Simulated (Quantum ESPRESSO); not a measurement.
# Ti K-edge XANES of Ti6O (P-31m), part 2 of 4

Aim: the near-edge shape at the Ti K edge of Ti6O (P-31m), and what the core hole does to it.

Quantum ESPRESSO 7.5; X-ray absorption near-edge structure, plane-wave PAW LDA, one-electron final states by a Lanczos continued fraction.

So far. Step 2 (The field without a hole): The mesh shows no gap, so the system is treated as a metal and the core electron is put at the Fermi level (neutral cell). Step 3 (Spectrum without a core hole, Ti atom 1): Main maxima below 30 eV (height): 0.8 eV (0.54), 6.0 eV (0.68), 13.2 eV (1.53), 15.9 eV (1.65), 16.8 eV (1.70), 18.7 eV (1.84), 20.8 eV (1.31) and 21.8 eV (1.26). A K edge sees empty p states.

## Step 6: The atom with a core hole

Level of this step: all-electron atom with a core hole and its PAW potential, LDA, scalar-relativistic (Quantum ESPRESSO).

The final state has one core electron fewer, so a PAW data set is made for an atom with that hole.

The input, Ti.lda-nx-kjpaw-1sch.ld1.in:

```
&input
   title='Ti', zed=22., rel=1, iswitch=3, dft='PZ',
   config='1s1 2s2 2p6 3s2 3p6 4s2 4p0 3d3'
/
&inputp
   file_pseudopw='Ti.lda-nx-kjpaw-1sch.UPF', author='',
   lpaw=.true.,
   pseudotype=3,
   lloc=-1,
   rcloc=2.55,
   which_augfun='PSQ',
   rmatch_augfun_nc=.true.,
   nlcc=.true.,
   new_core_ps=.true.,
   rcore=1.3,
   tm=.true.,
   zval=5,
   lgipaw_reconstruction=.true., use_paw_as_gipaw=.true.
/
6
4S  1  0  2.00  0.00  2.00  2.75  0.0
4S  1  0  0.00  3.00  2.00  2.75  0.0
4P  2  1  0.00  0.00  2.00  2.75  0.0
4P  2  1  0.00  3.00  2.00  2.75  0.0
3D  3  2  3.00  0.00  1.20  2.30  0.0
3D  3  2  0.00  0.30  1.20  2.30  0.0
```

Command:

```console
$ ld1.x < Ti.lda-nx-kjpaw-1sch.ld1.in > Ti.lda-nx-kjpaw-1sch.ld1.out
```

The log of the run:

```text
     [... banner and references ...]
PAW data will be used for GIPAW calculation
     --------------------------- All-electron run ----------------------------

     Ti
     scalar relativistic calculation

     atomic number is 22.00
     dft =PZ   lsd =0 sic =0 latt =0  beta=0.20 tr2=1.0E-14
     Exchange-correlation= PZ
                           (   1   1   0   0   0   0   0)
     mesh =1177 r(mesh) = 100.37945 a.u. xmin = -7.00 dx = 0.01250
     1 Ry =  13.60569312 eV, c = 137.03599908

     n l     nl                  e(Ry)          e(Ha)          e(eV)
     1 0     1S 1( 1.00)      -374.7178      -187.3589     -5098.2948
     2 0     2S 1( 2.00)       -42.9237       -21.4619      -584.0067
     2 1     2P 1( 6.00)       -36.8948       -18.4474      -501.9799
[...]
final scf error:  6.8E-15 reached in  33 iterations

     Etot =   -1338.010109 Ry,    -669.005054 Ha,  -18204.554937 eV

     Ekin =    1346.381453 Ry,     673.190727 Ha,   18318.452881 eV
     Encl =   -3262.443540 Ry,   -1631.221770 Ha,  -44387.805635 eV
     Eh   =     646.983832 Ry,     323.491916 Ha,    8802.663471 eV
     Exc  =     -68.931854 Ry,     -34.465927 Ha,    -937.865654 eV

     normalization and overlap integrals

     s(1S/1S) =  1.000000  <r> =   0.0688  <r2> =    0.0063  r(max) =   0.0455
     s(1S/2S) = -0.002286
     s(1S/3S) = -0.000832
     s(1S/4S) = -0.000225
     s(2S/2S) =  1.000000  <r> =   0.3148  <r2> =    0.1171  r(max) =   0.2616
[...]
s(2P/2P) =  1.000000  <r> =   0.2756  <r2> =    0.0935  r(max) =   0.2089
     s(2P/3P) = -0.000380
     s(2P/4P) = -0.000075
     s(3S/3S) =  1.000000  <r> =   0.9657  <r2> =    1.0774  r(max) =   0.8365
[...]
Ekin =    1346.381453 Ry,     673.190727 Ha,   18318.452881 eV
     Encl =   -3262.443540 Ry,   -1631.221770 Ha,  -44387.805635 eV
     Eh   =     646.983832 Ry,     323.491916 Ha,    8802.663471 eV
     Exc  =     -68.931854 Ry,     -34.465927 Ha,    -937.865654 eV

     normalization and overlap integrals

[...]
s(2S/4S) = -0.000126
     s(2P/2P) =  1.000000  <r> =   0.2756  <r2> =    0.0935  r(max) =   0.2089
     s(2P/3P) = -0.000380
     s(2P/4P) = -0.000075
     s(3S/3S) =  1.000000  <r> =   0.9657  <r2> =    1.0774  r(max) =   0.8365
     s(3S/4S) = -0.000071
     s(3P/3P) =  1.000000  <r> =   1.0196  <r2> =    1.2276  r(max) =   0.8470
     s(3P/4P) = -0.000044
     s(4S/4S) =  1.000000  <r> =   3.3753  <r2> =   13.1721  r(max) =   2.7772
     s(4P/4P) =  1.000000  <r> =   4.6040  <r2> =   25.0284  r(max) =   3.6563
     s(3D/3D) =  1.000000  <r> =   1.4254  <r2> =    2.7477  r(max) =   0.8794

     ------------------------ End of All-electron run ------------------------

     ---------------------- Testing the pseudopotential ----------------------

     Ti
     scalar relativistic calculation

     atomic number is 22.00   valence charge is  5.00
     dft = SLA  PZ   NOGX NOGC   lsd =0 sic =0 latt =0  beta=0.20 tr2=1.0E-14
     mesh =1177 r(mesh) = 100.37945 xmin = -7.00 dx = 0.01250

     n l     nl             e AE (Ry)        e PS (Ry)    De AE-PS (Ry)
[...]
2 1     4P   1( 0.00)       -0.11621       -0.11621       -0.00000
     3 2     3D   1( 3.00)       -0.41875       -0.41875        0.00000

     eps = 3.2E-18  iter =  4

     Etot =   -1338.010109 Ry,    -669.005054 Ha,  -18204.554937 eV
     Etotps =   -75.760071 Ry,     -37.880035 Ha,   -1030.768272 eV

     Ekin =      31.303198 Ry,      15.651599 Ha,     425.901701 eV
     Encl =     -49.203353 Ry,     -24.601676 Ha,    -669.445716 eV
     Ehrt =      11.071937 Ry,       5.535969 Ha,     150.641378 eV
     Ecxc =     -68.931853 Ry,     -34.465926 Ha,    -937.865634 eV
     (Ecc =     -16.136390 Ry,      -8.068195 Ha,    -219.546775 eV)

     ---------------------- End of pseudopotential test ----------------------
```

It took 0.75 s on 1 MPI rank of Arm Neoverse V1, shared host; peak memory 0.16 GiB.

Removing the core electron and adding it to the valence shell costs the free atom 4972.0 eV.

## Step 7: Supercell with XCH, Ti atom 1

The holes are 5.1 Å apart. The excited electron is kept in the cell, where it fills the lowest empty states and screens the hole.

The input, scf.in:

```
&control
   calculation='scf', prefix='x', pseudo_dir='../pp', outdir='tmp', tprnfor=.true.
/
&system
   ibrav=0, nat=14, ntyp=3, nbnd=38
   ecutwfc=47, ecutrho=360
   occupations='smearing', smearing='mv', degauss=0.015
/
&electrons
   conv_thr=1.4e-07, electron_maxstep=120
   mixing_beta=0.5
/
ATOMIC_SPECIES
Ti0 1.0 Ti.lda-nx-kjpaw-1sch.UPF
Ti 1.0 Ti.lda-nx-kjpaw.UPF
O 1.0 O.lda-n-kjpaw.UPF
CELL_PARAMETERS angstrom
  2.56500000 -4.44271032 0.00000000
  -2.56500000 -4.44271032 0.00000000
  0.00000000 0.00000000 -9.48000000
ATOMIC_POSITIONS crystal
Ti0  0.00000000 0.66700000 0.62500000
Ti   0.00000000 0.66700000 0.12500000
Ti   0.66700000 0.33300000 0.62500000
Ti   0.66700000 0.33300000 0.12500000
Ti   0.33300000 0.00000000 0.62500000
Ti   0.33300000 0.00000000 0.12500000
Ti   0.00000000 0.33300000 0.87500000
Ti   0.00000000 0.33300000 0.37500000
Ti   0.66700000 0.00000000 0.87500000
Ti   0.66700000 0.00000000 0.37500000
Ti   0.33300000 0.66700000 0.87500000
Ti   0.33300000 0.66700000 0.37500000
O    0.00000000 0.00000000 0.00000000
O    0.00000000 0.00000000 0.50000000
K_POINTS automatic
6 6 3 0 0 0
```

Command:

```console
$ OMP_NUM_THREADS=1 mpirun --oversubscribe --bind-to none -np 4 pw.x -nk 4 -in scf.in > scf.out
```

The log of the run:

```text
     [... banner and references ...]
[banner, memory and clock lines left out]
using ibrav=0 with symmetry is DISCOURAGED, use correct ibrav instead

     G-vector sticks info

     bravais-lattice index     =            0
     lattice parameter (alat)  =       9.6943  a.u.
     unit-cell volume          =    1458.0429 (a.u.)^3
     number of atoms/cell      =           14
     number of atomic types    =            3
     number of electrons       =        61.00
     number of Kohn-Sham states=           38
     kinetic-energy cutoff     =      47.0000  Ry
     charge density cutoff     =     360.0000  Ry
     scf convergence threshold =      1.4E-07
     mixing beta               =       0.5000
     number of iterations used =            8  plain     mixing
     Exchange-correlation= SLA  PZ   NOGX NOGC
                           (   1   1   0   0   0   0   0)

     celldm(1)=   9.694295  celldm(2)=   0.000000  celldm(3)=   0.000000
     celldm(4)=   0.000000  celldm(5)=   0.000000  celldm(6)=   0.000000

     crystal axes: (cart. coord. in units of alat)
               a(1) = (   0.500000  -0.866025   0.000000 )
               a(2) = (  -0.500000  -0.866025   0.000000 )
               a(3) = (   0.000000   0.000000  -1.847953 )

     reciprocal axes: (cart. coord. in units 2 pi/alat)
               b(1) = (  1.000000 -0.577350  0.000000 )
               b(2) = ( -1.000000 -0.577350 -0.000000 )
               b(3) = (  0.000000 -0.000000 -0.541139 )

     PseudoPot. #1 for Ti:     Pseudo is Projector augmented-wave + core cor, Zval =  5.0

     PseudoPot. #2 for Ti:     Pseudo is Projector augmented-wave + core cor, Zval =  4.0

[...]
estimated scf accuracy    <       0.00000018 Ry

     iteration # 28     ecut=    47.00 Ry     beta= 0.50
     Davidson diagonalization with overlap
     ethr =  2.95E-10,  avg # of iterations =  4.1

     End of self-consistent calculation

          k = 0.0000-0.0000 0.0000 (  7947 PWs)   bands (ev):

   -12.4453 -12.4260   0.7851   0.9864   1.0100   1.0243   1.0630   1.0781
     2.8632   4.6483   4.8751   6.4099   6.6136   6.6958   6.7324   6.7335
     6.9967   7.0218   7.0651   7.0802   7.1110   7.1499   7.1683   7.2788
     7.6981   7.7197   7.8488   7.8562   7.9720   8.1830   8.2365   8.2390
     8.2878   8.3111   8.3652   8.6289   8.6623   8.7440

     [... bands of 33 further k-points ...]

     the Fermi energy is     8.1832 ev

!    total energy              =   -1081.06375666 Ry
     total all-electron energy =    -20382.399676 Ry
     estimated scf accuracy    <       0.00000006 Ry
     smearing contrib. (-TS)   =       0.00277686 Ry
     internal energy E=F+TS    =   -1081.06653351 Ry

     The total energy is F=E-TS. E is the sum of the following terms:
     one-electron contribution =      24.24463879 Ry
     hartree contribution      =      36.96896854 Ry
     xc contribution           =    -257.96851489 Ry
     ewald contribution        =    -153.27710296 Ry
     one-center paw contrib.   =    -731.03452299 Ry

     convergence has been achieved in  28 iterations

     Forces acting on atoms (cartesian axes, Ry/au):

     atom    1 type  1   force =    -0.00610943   -0.01058184   -0.01397426
     atom    2 type  2   force =    -0.00340452   -0.00589680   -0.01671135
     atom    3 type  2   force =     0.00663144   -0.00017505   -0.01513575
[...]
atom   13 type  3   force =    -0.00055260   -0.00095713    0.00169900
     atom   14 type  3   force =     0.00426182    0.00738169   -0.00699066

     Total force =     0.065854     Total SCF correction =     0.000336

     XML data file, charge density, pseudopotentials, collected wavefunctions
```

It took 3.9 min on 4 MPI ranks; peak memory 0.35 GiB; 16 min of CPU time.

Energy with the hole: -277316.675 eV, cores included.

[end of part 2 of 4]

[Banner, clock and machine lines of the logs are left out without a mark of their own.]

[Logs are printed without paths, hosts, clocks, repeated set-up lines and the standing remarks that a program may print on its own settings, such as how far it seeks lower states.]

[Hosts, paths, dates, database ids (printed as entryN), source tags and the programs' standing remarks are cut or masked in the printed files.]

[Lists of maxima count a maximum above −3 eV only where it reaches 4 % of the highest in the window and stands out from its surroundings by 2 % of it (1.5 % where it reaches 55 %); shoulders and weaker maxima are passed over, and of the rest the first, up to two pre-edge ones and the few strongest are named.]
